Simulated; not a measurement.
Two G0W0 runs on Ta2O5 (P2/m).

```
Ta O
1.0
     3.84141    0.00000    0.00000
     0.00000    3.86272    0.00000
    -1.81894    0.00000    6.52896
Ta O
2 5
Cartesian
  1.0558 0.0000 5.1665
  0.9667 0.0000 1.3625
  1.0914 1.9314 5.2123
  0.9311 1.9314 1.3167
  -0.8547 0.0000 5.6843
  2.8771 0.0000 0.8447
  1.0112 0.0000 3.2645
```

The cell and positions are those that the Materials Project relaxed with its own functionals (PBE, PBE+U or r2SCAN), kept fixed. Spin-orbit coupling is left out unless a run names it.

The first (start LDA, 4×4×4 mesh, 356 empty bands, screening to 138 eV, plasmon pole, PAW set soft_1 files; 1 × NVIDIA H100 80GB HBM3 (shared by 6 runs) with 3 threads of AMD EPYC 7R13 (Zen 3), shared host) gave, on its mesh: starting gap 2.11 eV, G0W0 gap 3.50 eV, RPA ε∞ (mean) 5.67, 49 s.

The second changes files from PAW set soft_1 to hard PAW and frequency model from plasmon pole to contour deformation. What does it give?

It gave: starting gap 2.11 eV, G0W0 gap 3.51 eV, RPA ε∞ (mean) 5.73, 60 s. The G0W0 gap moves by +0.01 eV, −0.001 eV from the start and +0.01 eV from the correction. Σc changes by −0.10 eV at the valence top and −0.10 eV at the conduction bottom, and Σx − Vxc between them by +0.003 eV.

Limits: not at the basis limit; no spin-orbit coupling; coarse k mesh.

[Paths, hosts, dates, memory and timing lines, banners, echoed tables and standing remarks are left out of the program output.]

[Logs are printed without paths, hosts, clocks, repeated set-up lines and the standing remarks that a program may print on its own settings, such as how far it seeks lower states.]

[Runs of the session that timed out or met a known fault of the program may be left out.]

[Cells called generated may have been cut or substituted from an entry of the Crystallography Open Database or the Materials Project.]

[Hosts, paths, dates, database ids (printed as entryN), source tags and the programs' standing remarks are cut or masked in the printed files.]
